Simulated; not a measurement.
# Charge state 0 of V_N-V_Be in Be3N2 (P6_3/mmc), part 2 of 3

Wanted: the geometry of V_N-V_Be at charge 0 in Be3N2 (P6_3/mmc), and the states that it brings. We take a cell of 120 host atoms with 1 N and 1 Be taken out.

Plane-wave PAW DFT, PBEsol and r2SCAN; relaxation and single points of a defect supercell.

So far: The structure; Relaxation, PBEsol.

## 2. Relaxation, PBEsol (continued)

Level of this step: plane-wave PAW DFT, PBEsol; relaxation of all atoms of a defect supercell.

Relaxation path:

```
step  energy less that of the first step (eV)  largest force component (eV/Å)
   1                                   0.0000                          2.4284
   2                                  -2.9340                          1.6708
   3                                  -4.1695                          0.9999
   4                                  -4.4639                          0.3397
   5                                  -4.5171                          0.1275
   6                                  -4.5266                          0.0248
   7                                  -4.5272                          0.0074
```

The atoms that moved most (Å, from the sites as typed, ahead of the random displacement, the mean shift of all atoms taken out):

```
 atom      dx      dy      dz  length
 Be48   0.086   0.041  -0.249   0.266
Be106   0.007  -0.095  -0.248   0.265
Be100  -0.080   0.237  -0.003   0.250
 Be42  -0.245  -0.048  -0.003   0.250
 Be99   0.185  -0.107   0.085   0.230
 Be73   0.024  -0.014   0.212   0.214
  Be6  -0.010  -0.201   0.046   0.206
 Be94   0.170   0.107   0.046   0.206
```

The largest force component ends at 0.0074 eV/Å, within the tolerance of 0.02 eV/Å. The energy fell by 4.53 eV, counted from the randomly displaced start.

The atoms nearest to the centre after the run:

```
 atom  distance (Å)
 Be42         1.958
Be100         1.966
Be105         2.118
 N116         2.295
  N54         2.296
 N111         2.302
  Be6         2.390
 Be94         2.396
```

## 3. Single point

Defect states can disperse in a cell of this size, so the energy is taken again at a 2×2×2 shifted mesh, on the relaxed structure. This run also reports how far each state near the gap is spread, and the spin density at the nuclei.

The sampling is now a 2×2×2 shifted mesh.

The input, q0_M1.point/input.yaml:

```yaml
crystal:
  checkpoint: "../q0_M1.relax.run"
  host: checkpoint
basis:
  ecutwfc: 420
  xc_grid: 2
hamiltonian:
  xc: pbesol
kpoints:
  mp_grid: { grid: [2, 2, 2], shift: [0.5, 0.5, 0.5] }
magnetization:
  spin_polarized: true
  initial_magnetization: 1
  spin_locking: { lock_magnetization: hard }
scf:
  occupations: { method: fermi_dirac, width: 0.01 }
  max_iter: 80
output:
  forces: true
  eigenvalues: true
  charged_corrections:
    epsilon: [4.54, 4.54, 5.47]
    static_epsilon: [11.71, 11.71, 32.82]
    defect_position: [0.5, 0.583333, 0.539123]
  eigenstates: { localisation: true }
  populations: true
  efg: {}
  band_densities: [{ bands: [v1, v1] }, { bands: [c1, c1] }]
  write_density: true
  write_potential: true
  volumetric_format: npy
  elf: true
checkpoint:
  read: "../q0_M1.relax.run"
  write: "../q0_M1.point.run"
  compress: false
  write_wavefunctions: false
  write_every: 100000
```

On the command line:

```sh
$ dft run input.yaml --threads 4 --pin off --max-ram 7536MiB --backend cpu --events-out ev --progress --plain --runs-dir out
```

Numbers of over 12 decimals in the logs are rounded to 6 here.

Log:

```text
[...]
crystal.checkpoint: the structure is that of <dir>, a `relax` run, at its step 7: its result, under pbesol at a charge of 0 e; 118 atoms read, 0 with a starting moment; crystal.structure_sha256 for this input is
[...]
Crystal: 118 atoms, lattice volume = 812.349 Å³
Basis set: ecut = 420 eV, 15933 PW (Γ), exchange–correlation on 144×144×144 points (8 copies of the dense FFT grid, shifted against one another)
Bands: 307, of which v1, the nominal top of the filled ones, is band 189 counted from 1 (188 counted from 0)
Symmetry: 1 space group operations
[...]
k-points: 4 of 8 (time reversal used)
[...]
Starting moments: Σ|m| = 1 μB on 118 of 118 sites; this step starts from the density that it was given
[...]
iter 1 solved again at ethr=1.92e-7 eV; its pass at ethr=3.10e-3 eV (dr2=7.24e-4 eV) is discarded
[...]
SCF iter   7: F=-24331.762530 eV  HF=-24331.762530 eV  |F-HF|=2.55e-10  |Δ(HF+E_count)|=   2.52e-9  Δρ=1.75e-7 (↑1.40e-7 ↓1.75e-7)  dr2=6.65e-10  dr2_m=8.94e-11  M=1.000 μB ∫|m|=1.027 μB  ethr=3.87e-12  ⟨swp⟩=6.8  Hψ=9796  notcnv=0
SCF 1 converged in 7 iterations: F = -24331.762530 eV  dr2 = 6.65e-10
[...]
SCF converged after 7 iterations
Stability checked in part: among states of this total moment the steps that led to this state did not find it unstable. No probe was made; neither looks for a lower state of another moment (fixed_total_moment; see scf.lower_state_search)
Magnetization: 1.0000 μB (189.0000 up, 188.0000 down)
Absolute magnetization: 1.0285 μB (∫|ρ↑−ρ↓|, with the PAW one-centre terms)
[...]
Per-site moments (μB) at R_I (Å): [(5.7633703143244423e-5, 0.689877), (-1.4996293572235798e-5, 0.687977), (4.081283688110972e-5, 0.689033), [... 115 left out ...]
Free energy (F): -24331.762530 eV
[...]
Internal energy: -24331.762530 eV  (E = F + TS)
E sigma→0 (E₀):  -24331.762530 eV
Fermi energy:    8.844620 (↑ 9.996007, ↓ 8.429967) eV
[...]
--- Forces (eV/Å), atoms counted from 1 ---
  atom   1  Be     0.00026577    -0.00102785     0.00339767
  atom   2  Be    -0.00024906    -0.00400966    -0.00235941
  [... 3 atoms left out ...]
  atom   6  Be     0.00279983    -0.01011546     0.00360658
  [... 35 atoms left out ...]
  atom  42  Be    -0.01066801    -0.01083957     0.00048607
  [... 5 atoms left out ...]
  atom  48  Be    -0.00388939    -0.00197687    -0.00070637
  [... 5 atoms left out ...]
  atom  54  N      0.01255068    -0.00221581    -0.01148878
  [... 39 atoms left out ...]
  atom  94  Be     0.00377293     0.01493110    -0.00145226
  [... 4 atoms left out ...]
  atom  99  Be    -0.00531133     0.00468583     0.00658068
  atom 100  Be     0.00363637     0.01262273     0.00288468
  [... 4 atoms left out ...]
  atom 105  Be    -0.00149980     0.00326690     0.00682510
  [... 5 atoms left out ...]
  atom 111  N     -0.00046538    -0.00572742    -0.01219417
  [... 4 atoms left out ...]
  atom 116  N      0.01149785    -0.00206857     0.00810571
  [... 2 atoms left out ...]
  max |Σ_I F_I| component: 8.72e-6 eV/Å
--- PAW observables at the nuclei: V_zz in 10²¹ V/m², potentials from the cell's mean, atoms counted from 1 ---
  [... 10 lines on atoms farther from the defect left out ...]
  atom   6  Be V_zz =    +0.803772   η = 0.4716   by run symmetry: allowed
            electrostatic potential = -243.403707 V   contact ρ = 235.873995 e/Å³   contact ρ_s (e/Å³): all electrons +0.017102, valence +0.042380
  [... 70 lines on atoms farther from the defect left out ...]
  atom  42  Be V_zz =    +0.915443   η = 0.4938   by run symmetry: allowed
[...]
atom  48  Be V_zz =    +1.072605   η = 0.5887   by run symmetry: allowed
[...]
atom  54  N  V_zz =    -1.136846   η = 0.4421   by run symmetry: allowed
[...]
atom  94  Be V_zz =    +0.805246   η = 0.4708   by run symmetry: allowed
[...]
atom  99  Be V_zz =    +0.560980   η = 0.1937   by run symmetry: allowed
[...]
atom 100  Be V_zz =    +0.916790   η = 0.4869   by run symmetry: allowed
[...]
atom 105  Be V_zz =    +1.312710   η = 0.5166   by run symmetry: allowed
[...]
atom 111  N  V_zz =    -1.137480   η = 0.4489   by run symmetry: allowed
[...]
atom 116  N  V_zz =    +1.865706   η = 0.1443   by run symmetry: allowed
[...]
--- Band table (eV; the first three rows and the last of 8) ---
[...]
[... further k-points left out ...]
--- Löwdin populations: 118 sites ---
  site symbol       q [e]    m [muB]
     0     Be      0.5219     0.0001
     1     Be      0.5215     0.0000
  [... 3 atoms left out ...]
     5     Be      0.5774     0.0585
  [... 35 atoms left out ...]
    41     Be      0.5666     0.0538
  [... 5 atoms left out ...]
    47     Be      0.5143    -0.0000
  [... 5 atoms left out ...]
    53      N      6.8061     0.0078
  [... 39 atoms left out ...]
    93     Be      0.5772     0.0583
  [... 4 atoms left out ...]
    98     Be      0.5188     0.0000
    99     Be      0.5664     0.0537
  [... 4 atoms left out ...]
   104     Be      0.5413     0.0101
  [... 5 atoms left out ...]
   110      N      6.8060     0.0078
  [... 4 atoms left out ...]
   115      N      6.8941     0.0092
  [... 2 atoms left out ...]
  spilling = 0.049952 (of n_electrons = 377.000000)
--- Band densities, each state counted as filled ---
  window                                       electrons  max residual (eV)  cut levels
  bands: [v1, v1]                    1.000000 + 1.000000             4.9e-4           0
  bands: [c1, c1]                    1.000000 + 1.000000             1.6e-4           0
```

It took 4.5 min on 4 threads of Arm Neoverse V1, shared host; peak memory 5.1 GiB.

Reading the cycles: dr2 is the Hartree energy of the density residual (eV), the measure of convergence; HF is the Harris–Foulkes estimate of the energy, which meets the free energy F at convergence.

Under PBEsol at a 2×2×2 shifted mesh the largest force component on this structure is 0.04 eV/Å.

States next to the filling edge at the first k-point, on the run's own zero (eigenstates.tsv). The participation number counts the atoms that a state is spread over, of 118; bands count from 0.

```
spin  band  energy (eV)  occupation  participation  largest share on  share
down   182        7.084        1.00           52.5              N116   0.06
down   183        7.145        1.00           51.4              N113   0.06
down   184        7.203        1.00           39.2              N116   0.11
down   185        7.313        1.00           15.9              N116   0.20
down   186        7.393        1.00           12.4              N116   0.25
down   187        7.557        1.00           25.6              N116   0.14
down   188        9.270        0.00           16.9              Be70   0.12
down   189       11.850        0.00           47.6             Be100   0.07
down   190       12.068        0.00           84.6             Be104   0.03
down   191       12.112        0.00           84.2              Be42   0.03
down   192       12.187        0.00           70.8             Be100   0.04
  up   183        7.136        1.00           51.0              N113   0.06
  up   184        7.196        1.00           38.6              N116   0.11
  up   185        7.300        1.00           16.7              N116   0.20
  up   186        7.384        1.00           12.5              N116   0.25
  up   187        7.549        1.00           25.6              N116   0.14
  up   188        8.507        1.00           18.7              Be70   0.12
  up   189       11.630        0.00           26.8             Be100   0.10
  up   190       11.852        0.00           26.6              Be42   0.09
  up   191       12.053        0.00           87.5             Be107   0.02
  up   192       12.132        0.00           87.5              Be77   0.02
  up   193       12.264        0.00           56.5              Be70   0.07
```

Under PBEsol at the first k-point of a 2×2×2 shifted mesh, the highest filled state is spin up, spread over 19 of 118 atoms, and the lowest empty one, 0.76 eV above it, is spin down, spread over 17 of 118 atoms.

Valence electrons by atom (Löwdin), nearest atoms first, with the excess over far atoms of the same element, which can also hold differences between inequivalent host sites (the log counts sites from 0):

```
 atom  distance from the centre (Å)  electrons  excess
 Be42                          1.96      0.567   0.046
Be100                          1.97      0.566   0.046
Be105                          2.12      0.541   0.021
 N116                          2.29      6.894   0.068
  N54                          2.30      6.806  -0.020
 N111                          2.30      6.806  -0.020
  Be6                          2.39      0.577   0.057
 Be94                          2.40      0.577   0.057
```

The atoms' spheres hold 0.29 of the 1 μB, none over 0.02 μB.

Isotropic hyperfine couplings from the contact spin densities (Fermi contact term with core polarisation, no dipolar part), the largest:

```
 atom  isotope  distance from the centre (Å)  contact spin density (e/Å³)  A (MHz)
Be102      9Be                          2.90                       0.0508     -4.7
 N108      14N                          4.62                       0.0894      4.3
  N84      14N                          5.04                       0.0835      4.0
  N53      14N                          5.03                       0.0828      4.0
 Be70      9Be                          2.90                       0.0275     -2.6
  N24      14N                          3.57                       0.0531      2.5
  N83      14N                          3.57                       0.0526      2.5
  N85      14N                          3.72                       0.0490      2.3
Be105      9Be                          2.12                       0.0250     -2.3
  N57      14N                          3.11                       0.0420      2.0
```

Spin density in the ab plane at fractional z = 0.539, through the centre, with atoms of Be and N within 0.45 Å of it.

Ten even steps from '_' (0.000 e/Å³) to '@' (0.062 e/Å³), each cell a mean:
```
________________________________________________________
________________________________________________________
________________________________________________________
________________________________________________________
________________________________________________________
________________________________________________________
__________________________________________________....__
____________________________________________..__....____
____________________________....::::::______..__________
________________________....::--====--..________________
______________________..::==++******++::________________
____________________::--++**##%%@@%%++..__..____________
__________________..--**##@@@@@@@@**::__________________
__________________::++%%@@@@@@%%++::____..______________
____________..____--##@@%%##**==..__....________________
__________....____--++++==--::____..::__________________
____....____________......____________::....____________
____..________________________________....______________
______________....::::__________________________________
__________________....__________________________________
__________________..____________________________________
________________....____________________________________
______________....______________________________________
________________________________________________________
```
Columns run along a (9.8 Å), rows up along b (9.8 Å). Atoms in or near the plane, at fractional coordinates: Be at (0.00, 0.17), Be at (0.16, 0.00), Be at (0.31, 0.31), N at (0.00, 0.00), N at (0.17, 0.34), N at (0.33, 0.17), Be at (0.00, 0.67), Be at (0.16, 0.50), Be at (0.33, 0.83), N at (0.00, 0.50), N at (0.16, 0.84), N at (0.32, 0.66), Be at (0.50, 0.16), Be at (0.67, 0.00) and more.

ELF of down spins in the ab plane at fractional z = 0.539, through the centre, with atoms of Be and N within 0.45 Å of it. It is the smooth field of the valence electrons, not physical close to the nuclei.

Values, 13 rows by 16 columns, each cell a mean:
```
0.73 0.46 0.34 0.56 0.42 0.22 0.65 0.80 0.74 0.45 0.32 0.58 0.50 0.23 0.61 0.80
0.27 0.50 0.75 0.77 0.64 0.15 0.40 0.46 0.28 0.48 0.77 0.74 0.71 0.18 0.37 0.45
0.30 0.76 0.74 0.71 0.35 0.30 0.45 0.26 0.20 0.69 0.76 0.74 0.42 0.30 0.44 0.26
0.24 0.59 0.48 0.30 0.59 0.78 0.77 0.33 0.12 0.46 0.53 0.34 0.54 0.78 0.79 0.44
0.27 0.34 0.17 0.47 0.76 0.71 0.65 0.16 0.04 0.11 0.18 0.53 0.78 0.73 0.72 0.23
0.79 0.71 0.27 0.50 0.71 0.57 0.26 0.04 0.02 0.08 0.26 0.56 0.70 0.54 0.32 0.63
0.73 0.66 0.12 0.25 0.29 0.20 0.10 0.04 0.05 0.10 0.11 0.22 0.27 0.17 0.57 0.75
0.53 0.34 0.65 0.76 0.68 0.39 0.12 0.10 0.13 0.44 0.73 0.78 0.59 0.25 0.66 0.72
0.19 0.64 0.74 0.77 0.60 0.15 0.35 0.27 0.24 0.69 0.70 0.76 0.54 0.10 0.27 0.24
0.29 0.74 0.74 0.55 0.35 0.68 0.75 0.45 0.33 0.76 0.73 0.51 0.37 0.67 0.72 0.45
0.10 0.31 0.23 0.30 0.73 0.69 0.79 0.41 0.12 0.33 0.23 0.29 0.72 0.69 0.79 0.41
0.63 0.60 0.29 0.47 0.79 0.73 0.51 0.35 0.63 0.58 0.28 0.48 0.79 0.73 0.51 0.35
0.72 0.79 0.26 0.22 0.37 0.24 0.39 0.76 0.75 0.77 0.23 0.20 0.35 0.22 0.36 0.75
```
Columns run along a (9.8 Å), rows up along b (9.8 Å). Atoms in or near the plane, at fractional coordinates: Be at (0.00, 0.17), Be at (0.16, 0.00), Be at (0.31, 0.31), N at (0.00, 0.00), N at (0.17, 0.34), N at (0.33, 0.17), Be at (0.00, 0.67), Be at (0.16, 0.50), Be at (0.33, 0.83), N at (0.00, 0.50), N at (0.16, 0.84), N at (0.32, 0.66), Be at (0.50, 0.16), Be at (0.67, 0.00) and more.

Valence density in the ab plane at fractional z = 0.539, through the centre, with atoms of Be and N within 0.45 Å of it. It is the smooth field of the valence electrons, not physical close to the nuclei.

Ten even steps from '_' (0.0 e/Å³) to '@' (2.8 e/Å³), each cell a mean:
```
##--..______..________..==##**--..____......______..==##
::..__....::::..______..::--::..____..::::::..____..::--
______::==**==::..____......______..==##**--..____......
____..==@@@@++::________________..--%%@@**::..__________
__..::**%%++::..____..__________..--****--..____________
__..::----....__..::::..________..::::....__....::....__
__........____..--++++::..________________..::==++--..__
____________..--##@@**::__________________::++@@##--..__
__..________..==%%##--..________________..--####==::____
::::..____..::--==::..__________________..------..____..
++++::..____......______________________......______..--
@@**::..__________________________________________..--##
**--..______..__________________________..________::++%%
::..____..::::..____________________..::::..____..::----
______..--++==::..________________::==**==::..____......
____..--%%%%++::..______________..==@@@@++::____________
____::++##**--..____..________..::**%%**::..____....____
__..::----::..__..::::::..____..::----::..__..::::::..__
____......____..::++**==..____........____..::++**==::..
______________::**@@%%==..________________::++@@%%==..__
__..________..--##%%++::..____..________..--**##==::..__
::::....____..::----..____..::::....____..::--::..____..
++++--..____......______..--++++::..____......______..--
@@##--..______________..--**@@**::..______________..::##
```
Columns run along a (9.8 Å), rows up along b (9.8 Å). Atoms in or near the plane, at fractional coordinates: Be at (0.00, 0.17), Be at (0.16, 0.00), Be at (0.31, 0.31), N at (0.00, 0.00), N at (0.17, 0.34), N at (0.33, 0.17), Be at (0.00, 0.67), Be at (0.16, 0.50), Be at (0.33, 0.83), N at (0.00, 0.50), N at (0.16, 0.84), N at (0.32, 0.66), Be at (0.50, 0.16), Be at (0.67, 0.00) and more.

[end of part 2 of 3]

[Logs are printed without paths, hosts, clocks, repeated set-up lines and the standing remarks that a program may print on its own settings, such as how far it seeks lower states.]

[Hosts, paths, dates, database ids (printed as entryN), source tags and the programs' standing remarks are cut or masked in the printed files.]

[A defect's name tells the site on which it was built; relaxed atoms can leave that site.]

[For some hosts the program warned that the k-mesh of the response run may be too coarse for force constants and the static dielectric constant; such warnings are not shown here.]
